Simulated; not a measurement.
Computed results, one entry a study.

### Localised basis functions on amorphous carbon (79 atoms)

The cell holds 79 atoms: 79 C. Its edges and angles: a = 9.529 Å, b = 9.529 Å, c = 9.529 Å, α = 90.0°, β = 90.0°, γ = 90.0°. 79 atoms (79 C) placed at random at 1.82 g/cm^3, melted at 6000 K for 10 ps at fixed volume with the LCBOP (Los and Fasolino, Phys. Rev. B 68, 024107 (2003)). Quenched from 6000 K to 500 K at 500 K/ps and fixed volume, held 5 ps.

- method: Kohn-Sham DFT, PBE, PAW (set soft_2), plane waves (and 3 further levels or steps)
- program: unnamed code
- settings of one run: cutoff 420 eV, 2×2×2 k-mesh, Fermi-Dirac occupations, smearing width 0.025 eV, threads 4, repeats 1×1×1
- cost: 11 runs, 16 min in all on 4 threads of AMD EPYC 9R45, shared host (the runs of this entry)
- notes: 25 levels are partly filled, by over 2 % (on the run’s k-points): no clear gap opens at this level. Levels of broken or missing bonds inside a gap of the host would look the same. The pressure of -13 GPa is that of one thermal frame, in which the classical model’s bond lengths enter as well as the volume, without the kinetic term.
- free energy per atom: -249.8685 eV/atom
- pressure: -12.64 GPa
- r.m.s. force component: 1.753 eV/Å
- wall time of the 11 DFT runs: 16 min

Against plane waves at 420 eV, the forces differ by 1.2 meV/Å (0.066 %) with support functions medium, and by 0.95 meV/Å in the closest run (support functions high). At 79 atoms the fastest of the runs at a preset level, support functions low, takes roughly 2.8 times the time of plane waves (whose run also made extra analyses, so the like-for-like ratio is larger), in 22 SCF cycles against 12.

[Hosts, paths, dates, database ids (printed as entryN), source tags and the programs' standing remarks are cut or masked in the printed files.]
